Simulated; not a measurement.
# Li_Ba (0) in a 80-atom cell of BaLiF3 (Pm-3m), part 2 of 3

How does the lattice of BaLiF3 (Pm-3m) respond to Li_Ba at charge 0, and which states lie at the filling edge? The model is a cell of 80 host atoms with 1 Ba taken out and 1 Li put in.

Plane-wave PAW DFT, PBEsol; relaxation and single points of a defect supercell.

So far. Step 2 (Geometry, PBEsol): After 100 cycles the residual stands at 0.19, against 0.050 at cycle 51 and a least value of 0.0019. The cap of 100 cycles in the input ended the loop.

## Step 3: Geometry

Level of this step: plane-wave PAW DFT, PBEsol; relaxation of all atoms of a defect supercell.

Each atom starts 0.05 Å or so off its site in a random direction: a symmetric start keeps its symmetry, and would miss off-centre moves and Jahn–Teller distortions. Forces are taken at one point at (¼, ¼, ¼). The electron count is odd, so at least one spin is unpaired; this run locks the moment at 1 μB.

The mend: a small smearing, so that levels that cross can share an electron.

q0_M1.relax_smeared/input.yaml

```yaml
crystal:
  lattice:
    - [0.0, 7.91722089, 7.91722089]
    - [7.91722089, 0.0, 7.91722089]
    - [7.91722089, 7.91722089, 0.0]
  atoms:
    - { symbol: Ba, position: [0.0, 0.0, 0.0] }
    - { symbol: Ba, position: [0.25, 0.25, 0.25] }
    - { symbol: Li, position: [0.125, 0.125, 0.125] }
    - { symbol: Li, position: [0.375, 0.375, 0.375] }
    - { symbol: F, position: [0.0, 0.25, 0.25] }
    - { symbol: F, position: [0.25, 0.0, 0.0] }
    - { symbol: F, position: [0.0, 0.0, 0.25] }
    - { symbol: F, position: [0.25, 0.25, 0.0] }
    - { symbol: F, position: [0.0, 0.25, 0.0] }
    - { symbol: F, position: [0.25, 0.0, 0.25] }
    - { symbol: Ba, position: [0.0, 0.0, 0.5] }
    - { symbol: Ba, position: [0.25, 0.25, 0.75] }
    - { symbol: Li, position: [0.125, 0.125, 0.625] }
    - { symbol: Li, position: [0.375, 0.375, 0.875] }
    - { symbol: F, position: [0.0, 0.25, 0.75] }
    - { symbol: F, position: [0.25, 0.0, 0.5] }
    - { symbol: F, position: [0.0, 0.0, 0.75] }
    - { symbol: F, position: [0.25, 0.25, 0.5] }
    - { symbol: F, position: [0.0, 0.25, 0.5] }
    - { symbol: F, position: [0.25, 0.0, 0.75] }
    - { symbol: Ba, position: [0.0, 0.5, 0.0] }
    - { symbol: Ba, position: [0.25, 0.75, 0.25] }
    - { symbol: Li, position: [0.125, 0.625, 0.125] }
    - { symbol: Li, position: [0.375, 0.875, 0.375] }
    - { symbol: F, position: [0.0, 0.75, 0.25] }
    - { symbol: F, position: [0.25, 0.5, 0.0] }
    - { symbol: F, position: [0.0, 0.5, 0.25] }
    - { symbol: F, position: [0.25, 0.75, 0.0] }
    - { symbol: F, position: [0.0, 0.75, 0.0] }
    - { symbol: F, position: [0.25, 0.5, 0.25] }
    - { symbol: Ba, position: [0.0, 0.5, 0.5] }
    - { symbol: Ba, position: [0.25, 0.75, 0.75] }
    - { symbol: Li, position: [0.125, 0.625, 0.625] }
    - { symbol: Li, position: [0.375, 0.875, 0.875] }
    - { symbol: F, position: [0.0, 0.75, 0.75] }
    - { symbol: F, position: [0.25, 0.5, 0.5] }
    - { symbol: F, position: [0.0, 0.5, 0.75] }
    - { symbol: F, position: [0.25, 0.75, 0.5] }
    - { symbol: F, position: [0.0, 0.75, 0.5] }
    - { symbol: F, position: [0.25, 0.5, 0.75] }
    - { symbol: Ba, position: [0.5, 0.0, 0.0] }
    - { symbol: Ba, position: [0.75, 0.25, 0.25] }
    - { symbol: Li, position: [0.625, 0.125, 0.125] }
    - { symbol: Li, position: [0.875, 0.375, 0.375] }
    - { symbol: F, position: [0.5, 0.25, 0.25] }
    - { symbol: F, position: [0.75, 0.0, 0.0] }
    - { symbol: F, position: [0.5, 0.0, 0.25] }
    - { symbol: F, position: [0.75, 0.25, 0.0] }
    - { symbol: F, position: [0.5, 0.25, 0.0] }
    - { symbol: F, position: [0.75, 0.0, 0.25] }
    - { symbol: Ba, position: [0.5, 0.0, 0.5] }
    - { symbol: Ba, position: [0.75, 0.25, 0.75] }
    - { symbol: Li, position: [0.625, 0.125, 0.625] }
    - { symbol: Li, position: [0.875, 0.375, 0.875] }
    - { symbol: F, position: [0.5, 0.25, 0.75] }
    - { symbol: F, position: [0.75, 0.0, 0.5] }
    - { symbol: F, position: [0.5, 0.0, 0.75] }
    - { symbol: F, position: [0.75, 0.25, 0.5] }
    - { symbol: F, position: [0.5, 0.25, 0.5] }
    - { symbol: F, position: [0.75, 0.0, 0.75] }
    - { symbol: Ba, position: [0.5, 0.5, 0.0] }
    - { symbol: Ba, position: [0.75, 0.75, 0.25] }
    - { symbol: Li, position: [0.625, 0.625, 0.125] }
    - { symbol: Li, position: [0.875, 0.875, 0.375] }
    - { symbol: F, position: [0.5, 0.75, 0.25] }
    - { symbol: F, position: [0.75, 0.5, 0.0] }
    - { symbol: F, position: [0.5, 0.5, 0.25] }
    - { symbol: F, position: [0.75, 0.75, 0.0] }
    - { symbol: F, position: [0.5, 0.75, 0.0] }
    - { symbol: F, position: [0.75, 0.5, 0.25] }
    - { symbol: Li, position: [0.5, 0.5, 0.5] }
    - { symbol: Ba, position: [0.75, 0.75, 0.75] }
    - { symbol: Li, position: [0.625, 0.625, 0.625] }
    - { symbol: Li, position: [0.875, 0.875, 0.875] }
    - { symbol: F, position: [0.5, 0.75, 0.75] }
    - { symbol: F, position: [0.75, 0.5, 0.5] }
    - { symbol: F, position: [0.5, 0.5, 0.75] }
    - { symbol: F, position: [0.75, 0.75, 0.5] }
    - { symbol: F, position: [0.5, 0.75, 0.5] }
    - { symbol: F, position: [0.75, 0.5, 0.75] }
  host:
    repeats: [2, 2, 2]
    atoms:
      - { symbol: Ba, position: [0.0, 0.0, 0.0] }
      - { symbol: Ba, position: [0.5, 0.5, 0.5] }
      # ... 8 more atoms of the perfect host
basis:
  ecutwfc: 420
  xc_grid: 2
hamiltonian:
  xc: pbesol
kpoints:
  mp_grid: { grid: [1, 1, 1], shift: [0.25, 0.25, 0.25] }
magnetization:
  spin_polarized: true
  initial_magnetization: 1
  spin_locking: { lock_magnetization: hard }
scf:
  occupations: { method: fermi_dirac, width: 0.01 }
  max_iter: 100
output:
  forces: true
  charged_corrections:
    epsilon: 2.69
    static_epsilon: 15.66
    defect_position: [0.5, 0.5, 0.5]
relax:
  f_tol: 0.02
  max_steps: 80
  random_displacement: { amplitude: 0.05, seed: 9189 }
checkpoint:
  write: "../q0_M1.relax_smeared.run"
  compress: false
  write_wavefunctions: true
  write_every: 100000
```

On the command line:

```
$ dft run input.yaml --threads 4 --pin off --max-ram 7536MiB --backend cpu --events-out ev --progress --plain --runs-dir out
```

Numbers of over 12 decimals in the logs are rounded to 6 here.

What it wrote:

```text
[...]
Crystal: 80 atoms, lattice volume = 992.541 Å³
Basis set: ecut = 420 eV, 19579 PW (Γ), exchange–correlation on 150×150×150 points (8 copies of the dense FFT grid, shifted against one another)
Bands: 349, of which v1, the nominal top of the filled ones, is band 269 counted from 1 (268 counted from 0)
Symmetry: 1 space group operations
k-points: 1
[...]
Starting moments: Σ|m| = 1 μB on 80 of 80 sites
[...]
SCF iter   1: F=—  HF=-129999.777686 eV  |F-HF|=—  |Δ(HF+E_count)|=         —  Δρ=6.95e-2 (↑6.69e-2 ↓6.95e-2)  dr2=1.79e2  dr2_m=2.54e-1  M=1.000 μB ∫|m|=1.056 μB  β_m=0.30  ethr=3.10e-3  ⟨swp⟩=7.0  Hψ=3268  notcnv=0  defer=134
[...]
SCF iter  36: F=-129950.698298 eV  HF=-129950.698299 eV  |F-HF|=3.03e-7  |Δ(HF+E_count)|=   1.85e-8  Δρ=4.96e-6 (↑8.39e-7 ↓4.96e-6)  dr2=3.55e-7  dr2_m=4.80e-8  M=1.000 μB ∫|m|=1.073 μB  ethr=1.31e-10  ⟨swp⟩=2.0  Hψ=1102  notcnv=0
SCF 1 converged in 36 iterations: F = -129950.698298 eV  dr2 = 3.55e-7
[...]
relax step   1: F+E_penalty+E_count = -129950.69829825 eV  Δ(F+E_penalty+E_count) = +0.000e0 eV  max|allowed force component| = 6.935e-1 eV/Å  Δτ_max = 0.0000 Å  (36 SCF iters, dr2 threshold 1.00e-5 eV, accepted)
[... the SCF cycles and remarks between the steps are left out from here to the last step ...]
relax step   2: F+E_penalty+E_count = -129951.05052905 eV  Δ(F+E_penalty+E_count) = -3.522e-1 eV  max|allowed force component| = 5.140e-1 eV/Å  Δτ_max = 0.1958 Å  (17 SCF iters, dr2 threshold 3.01e-5 eV, accepted)
relax step   3: F+E_penalty+E_count = -129951.24841342 eV  Δ(F+E_penalty+E_count) = -1.979e-1 eV  max|allowed force component| = 1.982e-1 eV/Å  Δτ_max = 0.1157 Å  (15 SCF iters, dr2 threshold 1.65e-5 eV, accepted)
relax step   4: F+E_penalty+E_count = -129951.36790387 eV  Δ(F+E_penalty+E_count) = -1.195e-1 eV  max|allowed force component| = 2.245e-1 eV/Å  Δτ_max = 0.1992 Å  (15 SCF iters, dr2 threshold 5.84e-6 eV, accepted)
relax step   5: F+E_penalty+E_count = -129951.49279458 eV  Δ(F+E_penalty+E_count) = -1.249e-1 eV  max|allowed force component| = 2.951e-1 eV/Å  Δτ_max = 0.1994 Å  (12 SCF iters, dr2 threshold 7.49e-6 eV, accepted)
relax step   6: F+E_penalty+E_count = -129951.61042944 eV  Δ(F+E_penalty+E_count) = -1.176e-1 eV  max|allowed force component| = 2.089e-1 eV/Å  Δτ_max = 0.1956 Å  (9 SCF iters, dr2 threshold 8.71e-5 eV, accepted)
relax step   7: F+E_penalty+E_count = -129951.69723356 eV  Δ(F+E_penalty+E_count) = -8.680e-2 eV  max|allowed force component| = 2.730e-1 eV/Å  Δτ_max = 0.1924 Å  (11 SCF iters, dr2 threshold 2.19e-5 eV, accepted)
relax step   8: F+E_penalty+E_count = -129951.78018571 eV  Δ(F+E_penalty+E_count) = -8.295e-2 eV  max|allowed force component| = 2.001e-1 eV/Å  Δτ_max = 0.2000 Å  (10 SCF iters, dr2 threshold 3.73e-5 eV, accepted)
relax step   9: F+E_penalty+E_count = -129951.80547687 eV  Δ(F+E_penalty+E_count) = -2.529e-2 eV  max|allowed force component| = 2.674e-2 eV/Å  Δτ_max = 0.1283 Å  (10 SCF iters, dr2 threshold 2.15e-5 eV, accepted)
relax step  10: F+E_penalty+E_count = -129951.80548210 eV  Δ(F+E_penalty+E_count) = -5.234e-6 eV  max|allowed force component| = 2.719e-2 eV/Å  Δτ_max = 0.0000 Å  (7 SCF iters, accepted)
SCF iter   1: F=—  HF=-129951.805143 eV  |F-HF|=—  |Δ(HF+E_count)|=         —  Δρ=4.65e-4 (↑2.85e-4 ↓4.65e-4)  dr2=3.51e-3  dr2_m=2.88e-4  M=1.000 μB ∫|m|=1.079 μB  β_m=0.30  ethr=4.14e-6  ⟨swp⟩=5.0  Hψ=1952  notcnv=0  defer=150
[...]
SCF iter  13: F=-129951.806039 eV  HF=-129951.806039 eV  |F-HF|=5.49e-8  |Δ(HF+E_count)|=   4.55e-9  Δρ=1.81e-6 (↑7.95e-7 ↓1.81e-6)  dr2=9.09e-8  dr2_m=5.65e-9  M=1.000 μB ∫|m|=1.079 μB  ethr=1.86e-11  ⟨swp⟩=2.5  Hψ=1879  notcnv=0
SCF 11 converged in 13 iterations: F = -129951.806039 eV  dr2 = 9.09e-8
relax step  11: F+E_penalty+E_count = -129951.80603901 eV  Δ(F+E_penalty+E_count) = -5.569e-4 eV  max|allowed force component| = 6.753e-3 eV/Å  Δτ_max = 0.0174 Å  (13 SCF iters, accepted)
NSCF: frozen V_eff on 1 k-points
the band table was solved once a step of the walk had ended and its energy, with any forces and stress, was formed, with the checks that follow a solve (2897 applications of the Hamiltonian). They found nothing against the state; [...]
SCF converged after 13 iterations
Stability checked in part: among states of this total moment the steps that led to this state did not find it unstable. No probe was made; neither looks for a lower state of another moment (fixed_total_moment; see scf.lower_state_search)
Magnetization: 1.0000 μB (269.0000 up, 268.0000 down)
Absolute magnetization: 1.0786 μB (∫|ρ↑−ρ↓|, with the PAW one-centre terms)
[...]
Per-site moments (μB) at R_I (Å): [(0.000990733, 1.144759), (0.00111133, 1.142982), (-5.129386896110037e-5, 0.811743), [... 77 left out ...]
Free energy (F): -129951.806039 eV
[...]
Internal energy: -129951.792011 eV  (E = F + TS)
E sigma→0 (E₀):  -129951.799025 eV
Entropy (-TS):   -0.014028 eV (-0.175 meV/atom)
Fermi energy:    4.610324 (↑ 8.083167, ↓ 4.610027) eV
[...]
--- Forces (eV/Å), atoms counted from 1 ---
  atom   1  Ba    -0.00124613     0.00005791     0.00081555
  atom   2  Ba     0.00027834    -0.00007007    -0.00033786
  [... 35 atoms left out ...]
  atom  38  F     -0.00143348     0.00337323    -0.00547469
  [... 1 atom left out ...]
  atom  40  F     -0.00285941    -0.00531865     0.00416692
  [... 14 atoms left out ...]
  atom  55  F      0.00210929    -0.00187771    -0.00078571
  [... 2 atoms left out ...]
  atom  58  F     -0.00113221     0.00155285    -0.00047611
  [... 6 atoms left out ...]
  atom  65  F      0.00162360     0.00120023    -0.00341214
  [... 4 atoms left out ...]
  atom  70  F     -0.00156628    -0.00040437     0.00187825
  atom  71  Li    -0.00444758     0.00470801     0.00493303
  [... 4 atoms left out ...]
  atom  76  F      0.00098067     0.00260589     0.00261714
  atom  77  F     -0.00176729    -0.00465272    -0.00158017
  [... 1 atom left out ...]
  atom  79  F     -0.00072527    -0.00189689    -0.00379765
  [... 1 atom left out ...]
  max |Σ_I F_I| component: 9.50e-5 eV/Å
--- Band table (eV) ---
[...]
--- Relaxed structure (11 steps of the walk, 11 accepted, 0 SCFs on fresh bases) ---
  F+E_penalty+E_count = -129951.80603901 eV   max|allowed force component| = 6.753e-3 eV/Å
  atoms:
    - { symbol: Ba, position: [-0.003655, 0.001315, 0.001032] }
    - { symbol: Ba, position: [0.250572, 0.249806, 0.249493] }
    [... 35 atoms left out ...]
    - { symbol: F, position: [0.258490, 0.740539, 0.500032] }
    [... 1 atom left out ...]
    - { symbol: F, position: [0.258296, 0.500449, 0.740422] }
    [... 14 atoms left out ...]
    - { symbol: F, position: [0.501064, 0.240893, 0.757206] }
    [... 2 atoms left out ...]
    - { symbol: F, position: [0.763908, 0.237779, 0.498992] }
    [... 6 atoms left out ...]
    - { symbol: F, position: [0.501116, 0.757841, 0.240251] }
    [... 4 atoms left out ...]
    - { symbol: F, position: [0.763873, 0.499410, 0.237485] }
    - { symbol: Li, position: [0.377689, 0.540645, 0.540573] }
    [... 4 atoms left out ...]
    - { symbol: F, position: [0.763926, 0.499215, 0.498979] }
    - { symbol: F, position: [0.501122, 0.500214, 0.757226] }
    [... 1 atom left out ...]
    - { symbol: F, position: [0.501193, 0.757403, 0.499848] }
    [... 1 atom left out ...]
```

Run time: 9.8 min. Hardware: 4 threads of Arm Neoverse V1, shared host; peak memory 3.8 GiB; 39 min of CPU time.

The steps of the relaxation:

```
step  energy less that of the first step (eV)  largest force component (eV/Å)
   1                                   0.0000                          0.6935
   2                                  -0.3522                          0.5140
   3                                  -0.5501                          0.1982
   4                                  -0.6696                          0.2245
   5                                  -0.7945                          0.2951
   6                                  -0.9121                          0.2089
   7                                  -0.9989                          0.2730
   8                                  -1.0819                          0.2001
   9                                  -1.1072                          0.0267
  10                                  -1.1072                          0.0272
  11                                  -1.1077                          0.0068
```

The atoms that moved most (Å, from the sites as typed, ahead of the random displacement, the mean shift of all atoms taken out):

```
atom      dx      dy      dz  length
Li71   0.645  -0.645  -0.647   1.118
 F76  -0.013   0.105   0.104   0.148
 F58  -0.103   0.105   0.013   0.147
 F70  -0.102   0.013   0.105   0.147
Ba42   0.119   0.013   0.013   0.120
Ba52  -0.012  -0.118   0.010   0.119
Ba62  -0.012   0.009  -0.118   0.119
 F38  -0.073   0.070  -0.008   0.101
```

The largest force component ends at 0.0068 eV/Å, within the tolerance of 0.02 eV/Å. The energy fell by 1.11 eV, counted from the randomly displaced start.

Neighbours of Li71 at the end:

```
atom  distance (Å)
 F38         1.897
 F40         1.897
 F36         1.898
Li33         2.396
 F77         3.103
 F79         3.103
 F55         3.103
 F67         3.104
 F59         3.104
 F65         3.109
```

(Part 2 of 3 ends here.)

[Logs are printed without paths, hosts, clocks, repeated set-up lines and the standing remarks that a program may print on its own settings, such as how far it seeks lower states.]

[Hosts, paths, dates, database ids (printed as entryN), source tags and the programs' standing remarks are cut or masked in the printed files.]

[A defect's name tells the site on which it was built; relaxed atoms can leave that site.]

[For some hosts the program warned that the k-mesh of the response run may be too coarse for force constants and the static dielectric constant; such warnings are not shown here.]
